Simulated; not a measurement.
# What AlAu (Pm-3m) distorts into, part 2 of 3

Aim: this structure of AlAu (Pm-3m) is to be tested for unstable modes, and one is followed downhill.

DFT PBEsol, scalar-relativistic, plane waves, PAW; PAW set soft_1.

So far, highest frequency on the path or at a solved wavevector (cm⁻¹): step 2 (phonons on a q mesh) 283. Also lowest frequency on the path (cm⁻¹): step 2 -42.5.

### Step 4. The mode frozen in, largest atomic shift 0.14 Å

The atoms are moved along the unstable eigenvector, the largest shift by 0.14 Å, with the cell fixed.

input.yaml

```yaml
crystal:
  lattice:
    - [-3.1773803787, 0.0, 0.0]
    - [0.0, -3.1773803787, -3.1773803787]
    - [0.0, -3.1773803787, 3.1773803787]
  atoms:
    - { symbol: Al, position: [0.0, 0.031156153, 0.0] }
    - { symbol: Al, position: [0.0, 0.468843847, 0.5] }
    - { symbol: Au, position: [0.5, -0.0305718594, 0.5] }
    - { symbol: Au, position: [0.5, 0.5305718594, 0.0] }
kpoints:
  mp_grid: { grid: [14, 10, 10] }
hamiltonian:
  xc: pbesol
  pseudopotentials: { kind: paw, paw: { folder: soft_1 }, xc_functional: pbe }
scf:
  occupations: { method: methfessel_paxton, width: 0.2 }
output:
  forces: true
  stress: true
  eigenvalues: true
```

Launch:

```console
dft run input.yaml --threads 4 --pin off --max-ram 10240MiB --backend cpu --events-out ev --progress --plain --runs-dir out
```

Numbers of over 12 decimals in the logs are rounded to 6 here.

Output:

```text
[...]
Crystal: 4 atoms, lattice volume = 64.156 Å³
Basis set: ecut = 420 eV, 1243 PW (Γ), exchange–correlation on 48×64×64 points (8 copies of the dense FFT grid, shifted against one another)
Bands: 27, of which v1, the nominal top of the filled ones, is band 22 counted from 1 (21 counted from 0)
Symmetry: 8 space group operations
[...]
k-points: 288 of 1400
[...]
k-point 0: bands = [... 18 lower, 11.9067, 12.2342, 12.4665, 14.5726, 16.7648, 18.7708, 18.9781, 19.0236, ... 1 higher]
  k-point 1: bands = [... 18 lower, 11.6791, 11.7925, 12.7796, 14.9303, 17.0455, 18.6764, 18.7200, 18.9044, ... 1 higher]
  k-point 2: bands = [... 18 lower, 11.0743, 11.3534, 13.3197, 15.3372, 17.9520, 17.9970, 18.1441, 19.2926, ... 1 higher]
  k-point 287: bands = [... 18 lower, 12.3365, 12.3365, 12.4027, 12.4027, 14.6570, 14.6570, 16.7732, 16.7732, ... 1 higher]
[key lines of the parts left out:]
SCF converged after 8 iterations
Free energy (F): -27067.940509 eV
Fermi energy:    15.919568 eV
P = ⅓ Tr σ = -0.1891 GPa (-1.891 kbar)
```

Run time: 3.6 s. Hardware: 4 threads of Intel Xeon 6975P-C (Granite Rapids), shared host; peak memory 0.65 GiB; 13 s of CPU time.

Numbers from this step:

```
pressure                         : -0.1891 GPa
energy from the undistorted cell : -4.599 meV/atom
```

The energy, extrapolated to zero smearing, is -4.60 meV/atom against the undistorted cell.

The run ends at a pressure of -0.19 GPa, with forces up to 0.086 eV/Å.

### Step 5. Energy along the mode, all amplitudes (two of the runs are shown above)

An imaginary frequency means negative curvature, so the energy should fall and then rise again as anharmonic terms take over.

Numbers from this step:

| Item | Value |
| --- | --- |
| depth at the lowest point sampled | 4.599 meV/atom |
| largest atomic shift at that point | 0.14 Å |

Energy from the parent against largest atomic shift:

```
largest atomic shift (Å)  energy from the parent (meV/atom)
                   0.000                                  0
                   0.040                             -0.578
                   0.080                              -2.14
                   0.140                              -4.60
                   0.220                              -1.95
                   0.320                               25.4
```

Displacement at unit largest shift by atom:

```
atom  x (Å)   y (Å)   z (Å)   size
 Al1  0.000  -0.707  -0.707  1.000
 Al2  0.000   0.707   0.707  1.000
 Au3  0.000   0.694   0.694  0.981
 Au4  0.000  -0.694  -0.694  0.981
```

The lowest of the steps tried is at 0.14 Å, 4.60 meV/atom below the parent; the bottom of the well need not coincide with a step.

### Step 6. Relaxation from the frozen mode

Starting from the lowest point found, all atoms and the cell are let go, so that strain and other modes of the same symmetry can join in.

input.yaml: that of step 4 with these lines changed.

```diff
@@ -21 +21,6 @@
   eigenvalues: true
+relax:
+  adjacent_minimum: "off"
+  f_tol: 0.002
+  max_steps: 120
+  cell: { stress_tol: 0.03 }
```

Output:

```text
[...]
Crystal: 4 atoms, lattice volume = 64.156 Å³
Basis set: ecut = 420 eV, 1243 PW (Γ), exchange–correlation on 48×64×64 points (8 copies of the dense FFT grid, shifted against one another)
Bands: 27, of which v1, the nominal top of the filled ones, is band 22 counted from 1 (21 counted from 0)
Symmetry: 8 space group operations
[...]
k-points: 288 of 1400
[...]
SCF iter   1: F=—  HF=-27070.729099 eV  |F-HF|=—  |Δ(HF+E_count)|=         —  Δρ=1.13e-1  dr2=1.12e1  ethr=3.10e-3  ⟨swp⟩=4.7  Hψ=28811  notcnv=0
[...]
SCF iter   8: F=-27067.940509 eV  HF=-27067.940509 eV  |F-HF|=2.86e-9  |Δ(HF+E_count)|=   9.78e-9  S|Δr|=    0.00e0  Δρ=1.95e-6  dr2=4.57e-9  ethr=1.29e-10  ⟨swp⟩=2.0  Hψ=24272  notcnv=0
SCF 1 converged in 8 iterations: F = -27067.940509 eV  dr2 = 4.57e-9
[...]
relax step   1: F+E_penalty+E_count = -27067.94050899 eV  Δ(F+E_penalty+E_count) = +0.000e0 eV  max|allowed force component| = 6.057e-2 eV/Å  Δτ_max = 0.0000 Å  P = -0.189 GPa  Ω = 64.156 Å³  (8 SCF iters, dr2 threshold 1.00e-7 eV, accepted)
Crystal: 4 atoms, lattice volume = 63.880 Å³
Basis set: ecut = 420 eV, 1223 PW (Γ), exchange–correlation on 48×64×64 points (8 copies of the dense FFT grid, shifted against one another)
[...]
SCF iter   6: F=-27067.970905 eV  HF=-27067.970905 eV  |F-HF|=3.22e-8  |Δ(HF+E_count)|=   2.00e-7  S|Δr|=    0.00e0  Δρ=8.95e-6  dr2=5.69e-8  ethr=9.09e-10  ⟨swp⟩=5.2  Hψ=32906  notcnv=0
SCF 2 converged in 6 iterations: F = -27067.970905 eV  dr2 = 5.69e-8
relax step   2: F+E_penalty+E_count = -27067.97090465 eV  Δ(F+E_penalty+E_count) = -3.040e-2 eV  max|allowed force component| = 4.726e-2 eV/Å  Δτ_max = 0.0258 Å  P = +0.113 GPa  Ω = 63.880 Å³  energy of the carried Pulay correction = +6.873e-5 eV  (6 SCF iters, dr2 threshold 4.00e-7 eV, accepted)
Crystal: 4 atoms, lattice volume = 63.761 Å³
Basis set: ecut = 420 eV, 1227 PW (Γ), exchange–correlation on 48×64×64 points (8 copies of the dense FFT grid, shifted against one another)
[...]
SCF iter   6: F=-27068.006683 eV  HF=-27068.006683 eV  |F-HF|=1.12e-7  |Δ(HF+E_count)|=   6.91e-7  S|Δr|=    0.00e0  Δρ=1.73e-5  dr2=2.01e-7  ethr=9.09e-10  ⟨swp⟩=5.8  Hψ=34042  notcnv=0
SCF 3 converged in 6 iterations: F = -27068.006683 eV  dr2 = 2.01e-7
relax step   3: F+E_penalty+E_count = -27068.00668319 eV  Δ(F+E_penalty+E_count) = -3.578e-2 eV  max|allowed force component| = 4.450e-2 eV/Å  Δτ_max = 0.0354 Å  P = +0.071 GPa  Ω = 63.761 Å³  energy of the carried Pulay correction = +9.844e-5 eV  (6 SCF iters, dr2 threshold 4.00e-7 eV, accepted)
[... from here on, the SCF cycles and remarks between the steps are left out ...]
relax step   4: F+E_penalty+E_count = -27068.00922766 eV  Δ(F+E_penalty+E_count) = -2.544e-3 eV  max|allowed force component| = 2.997e-2 eV/Å  Δτ_max = 0.0459 Å  P = +0.256 GPa  Ω = 63.613 Å³  energy of the carried Pulay correction = +1.357e-4 eV  (6 SCF iters, dr2 threshold 4.00e-7 eV, accepted)
relax step   5: F+E_penalty+E_count = -27068.01108749 eV  Δ(F+E_penalty+E_count) = -1.860e-3 eV  max|allowed force component| = 1.399e-2 eV/Å  Δτ_max = 0.0202 Å  P = -0.341 GPa  Ω = 63.915 Å³  energy of the carried Pulay correction = +6.000e-5 eV  (6 SCF iters, dr2 threshold 4.00e-7 eV, accepted)
relax step   6: F+E_penalty+E_count = -27068.01135821 eV  Δ(F+E_penalty+E_count) = -2.707e-4 eV  max|allowed force component| = 1.276e-2 eV/Å  Δτ_max = 0.0041 Å  P = +0.398 GPa  Ω = 63.579 Å³  energy of the carried Pulay correction = +1.441e-4 eV  (4 SCF iters, dr2 threshold 4.00e-7 eV, accepted)
relax step   7: F+E_penalty+E_count = -27068.01176209 eV  Δ(F+E_penalty+E_count) = -4.039e-4 eV  max|allowed force component| = 3.648e-3 eV/Å  Δτ_max = 0.0042 Å  P = +0.102 GPa  Ω = 63.716 Å³  energy of the carried Pulay correction = +1.097e-4 eV  (4 SCF iters, dr2 threshold 4.00e-7 eV, accepted)
relax step   8: F+E_penalty+E_count = -27068.01210768 eV  Δ(F+E_penalty+E_count) = -3.456e-4 eV  max|allowed force component| = 1.996e-3 eV/Å  Δτ_max = 0.0033 Å  P = -0.051 GPa  Ω = 63.801 Å³  energy of the carried Pulay correction = +8.860e-5 eV  (5 SCF iters, dr2 threshold 1.83e-7 eV, accepted)
relax step   9: F+E_penalty+E_count = -27068.01257432 eV  Δ(F+E_penalty+E_count) = -4.666e-4 eV  max|allowed force component| = 1.988e-3 eV/Å  Δτ_max = 0.0035 Å  P = +0.089 GPa  Ω = 63.802 Å³  energy of the carried Pulay correction = +8.831e-5 eV  (5 SCF iters, dr2 threshold 8.84e-8 eV, accepted)
relax step  10: F+E_penalty+E_count = -27068.01259998 eV  Δ(F+E_penalty+E_count) = -2.566e-5 eV  max|allowed force component| = 3.419e-4 eV/Å  Δτ_max = 0.0010 Å  P = +0.003 GPa  Ω = 63.838 Å³  energy of the carried Pulay correction = +7.942e-5 eV  (4 SCF iters, dr2 threshold 5.27e-8 eV, accepted)
Basis set: ecut = 420 eV, 1241 PW (Γ), exchange–correlation on 40×64×64 points (8 copies of the dense FFT grid, shifted against one another)
[...]
SCF iter   6: F=-27068.012870 eV  HF=-27068.012870 eV  |F-HF|=2.18e-11  |Δ(HF+E_count)|=  1.09e-11  S|Δr|=    0.00e0  Δρ=9.63e-8  dr2=5.35e-12  ethr=1.00e-12  ⟨swp⟩=5.0  Hψ=31978  notcnv=0
SCF 11 converged in 6 iterations: F = -27068.012870 eV  dr2 = 5.35e-12
relax step  11: F+E_penalty+E_count = -27068.01287015 eV  Δ(F+E_penalty+E_count) = -2.702e-4 eV  max|allowed force component| = 3.989e-4 eV/Å  Δτ_max = 0.0000 Å  P = +0.005 GPa  Ω = 63.838 Å³  stress off target by 1.58e-2 GPa  SCF on the basis re-selected at this cell (its energy is not comparable with the rows above)  (6 SCF iters)
basis re-selected at this cell: Δ(F+E_penalty+E_count) = -2.702e-4 eV, ΔP = +0.002 GPa vs the last step (what re-selecting the basis moved, of the pressure what is left beyond the Pulay correction that the steps carried, after the strain that the cell walked since its last selection, with what the two solves' SCF thresholds leave and, on support functions, any second-order correction that the steps lacked; it is no measure of the basis error at this ecutwfc). The dense FFT grid was sized anew with the basis: this SCF ran on 20×32×32 points, the steps before it on 24×32×32, so part of this shift can come from that change (see relax.cell in the input reference). [rest of the remark cut]
SCF converged after 6 iterations
[...]
Free energy (F): -27068.012870 eV
[...]
Internal energy: -27068.013408 eV  (E = F + TS)
E sigma→0 (E₀):  -27068.013005 eV
Entropy (-TS):   0.000537 eV (0.134 meV/atom)
Fermi energy:    16.055839 eV
[...]
--- Forces (eV/Å), atoms counted from 1 ---
  atom   1  Al     0.00000000    -0.00039891    -0.00039891
  atom   2  Al    -0.00000000     0.00039891     0.00039891
  atom   3  Au     0.00000000     0.00027240     0.00027240
  atom   4  Au     0.00000000    -0.00027240    -0.00027240
  max |Σ_I F_I| component: 0.00e0 eV/Å
--- Stress (GPa, compression-positive) ---
       -0.009422       0.000000      -0.000000
        0.000000       0.012473      -0.003372
       -0.000000      -0.003372       0.012473
  P = ⅓ Tr σ = 0.0052 GPa (0.052 kbar)
--- Band table (eV; the first three rows and the last of 288) ---
  k-point 0: bands = [... 18 lower, 11.5597, 11.8992, 12.5614, 13.8278, 16.2004, 18.3815, 18.7254, 20.8879, ... 1 higher]
  k-point 1: bands = [... 18 lower, 11.5007, 11.5360, 12.6796, 14.2098, 16.4414, 18.1792, 18.3730, 20.9969, ... 1 higher]
  k-point 2: bands = [... 18 lower, 11.4037, 11.4564, 12.9986, 14.6443, 17.2547, 17.7163, 17.7433, 21.3156, ... 1 higher]
  k-point 287: bands = [... 18 lower, 12.7238, 12.7238, 12.8712, 12.8712, 15.3454, 15.3454, 16.9594, 16.9594, ... 1 higher]
--- Relaxed structure (10 steps of the walk, 10 accepted, 1 SCFs on fresh bases) ---
  F+E_penalty+E_count = -27068.01287015 eV   max|allowed force component| = 3.989e-4 eV/Å   (the final SCF, on the basis selected at the relaxed cell)
  cell:  # Å, volume = 63.8375 Å³
    - [-2.969096, 0, 0]
    - [0, -3.249280, -3.249280]
    - [0, -3.308525, 3.308525]
  atoms:
    - { symbol: Al, position: [0, 0.048599, 0.0] }
    - { symbol: Al, position: [0, 0.451401, 0.5] }
    - { symbol: Au, position: [0.5, -0.050090, 0.500000] }
    - { symbol: Au, position: [0.5, 0.550090, 0.0] }
```

The job ended after 34 s (4 threads; peak memory 0.72 GiB).

The steps of the relaxation:

```
step  energy less that of the first step (eV)  largest force component (eV/Å)  pressure (GPa)  volume (Å³)
   1                                   0.0000                          0.0606           -0.19        64.16
   2                                  -0.0304                          0.0473            0.11        63.88
   3                                  -0.0662                          0.0445            0.07        63.76
   4                                  -0.0687                          0.0300            0.26        63.61
   5                                  -0.0706                          0.0140           -0.34        63.92
   6                                  -0.0708                          0.0128            0.40        63.58
   7                                  -0.0713                          0.0036            0.10        63.72
   8                                  -0.0716                          0.0020           -0.05        63.80
   9                                  -0.0721                          0.0020            0.09        63.80
  10                                  -0.0721                          0.0003            0.00        63.84
 11*                                  -0.0724                          0.0004            0.01        63.84
```

Relaxation steps marked * repeat the geometry before them on a plane-wave basis chosen anew for their cell, so energy and pressure can jump there.

Forces are held to the 8 operations that the run works with; a distortion that breaks them can't arise in this run.

```
     cell as run  before  after  change
           a (Å)   3.177  2.969  -6.6 %
           b (Å)   4.493  4.595  +2.3 %
           c (Å)   4.493  4.679  +4.1 %
volume (Å³/atom)   16.04  15.96  -0.5 %
```

The atoms that moved most (Å, as changes of fractional coordinates times the final cell):

```
atom     dx      dy      dz  length
 Au3  0.000   0.063   0.063   0.090
 Au4  0.000  -0.063  -0.063   0.090
 Al1  0.000  -0.057  -0.057   0.080
 Al2  0.000   0.057   0.057   0.080
```

Final coordinates:

```xyz
4
Lattice="-2.9691 0.0000 0.0000 0.0000 -3.2493 -3.2493 0.0000 -3.3085 3.3085" Properties=species:S:1:pos:R:3 pbc="T T T"
Al    0.0000   -0.1579   -0.1579
Al    0.0000   -3.1210    0.1875
Au   -1.4845   -1.4915    1.8170
Au   -1.4845   -1.7874   -1.7874
```

This step gave:

```yaml
pressure: 0.005175 GPa
volume_per_atom: 15.96 Å³
```

The distorted start has space group Pmma; the relaxation ends in Pmma.

### Step 7. The new phase in its own primitive cell

The relaxed structure is symmetrised, reduced to its primitive cell and relaxed tightly, as its phonons need.

input.yaml, the sections that differ from step 6:

```yaml
crystal:
  lattice:
    - [4.6789611373, 0.0, 0.0]
    - [0.0, 2.9690964748, 0.0]
    - [0.0, 0.0, 4.5951761288]
  atoms:
    - { symbol: Al, position: [0.75, 0.0, 0.7985992052] }
    - { symbol: Al, position: [0.25, 0.0, 0.2014007948] }
    - { symbol: Au, position: [0.25, 0.5, 0.6999104315] }
    - { symbol: Au, position: [0.75, 0.5, 0.3000895685] }
kpoints:
  mp_grid: { grid: [10, 14, 10] }
relax:
  adjacent_minimum: "off"
  f_tol: 0.001
  max_steps: 60
  cell: { stress_tol: 0.01 }
# hamiltonian, scf, output: as in step 6
```

Output:

```text
[...]
Crystal: 4 atoms, lattice volume = 63.838 Å³
Basis set: ecut = 420 eV, 1241 PW (Γ), exchange–correlation on 64×40×64 points (8 copies of the dense FFT grid, shifted against one another)
Bands: 27, of which v1, the nominal top of the filled ones, is band 22 counted from 1 (21 counted from 0)
Symmetry: 8 space group operations
[...]
k-points: 288 of 1400
[...]
--- Relaxed structure (2 steps of the walk, 2 accepted, 1 SCFs on fresh bases) ---
[...]
cell:  # Å, volume = 63.8410 Å³
    - [4.679528, 0.0, 0.0]
    - [0.0, 2.968630, 0.0]
    - [0.0, 0.0, 4.595595]
  atoms:
    - { symbol: Al, position: [0.750000, 0.0, 0.798665] }
    - { symbol: Al, position: [0.25, 0.0, 0.201335] }
    - { symbol: Au, position: [0.25, 0.500000, 0.699847] }
    - { symbol: Au, position: [0.750000, 0.500000, 0.300153] }
[key lines of the parts left out:]
SCF converged after 5 iterations
Free energy (F): -27068.012872 eV
Fermi energy:    16.055068 eV
P = ⅓ Tr σ = -0.0021 GPa (-0.021 kbar)
```

Elapsed: 9.5 s, on 4 threads; peak memory 0.71 GiB.

Little changed from the start: no atom moved by 0.005 Å and no cell edge by 0.1 %.

Numbers from this step:

```
pressure : -0.002122 GPa
```

The largest force component left is 0.096 meV/Å and the pressure is -0.002 GPa, within the tolerances set. The cell now holds 15.96 Å³/atom.

(Continued in part 3 of 3.)

[Logs are printed without paths, hosts, clocks, repeated set-up lines and the standing remarks that a program may print on its own settings, such as how far it seeks lower states.]

[Hosts, paths, dates, database ids (printed as entryN), source tags and the programs' standing remarks are cut or masked in the printed files.]
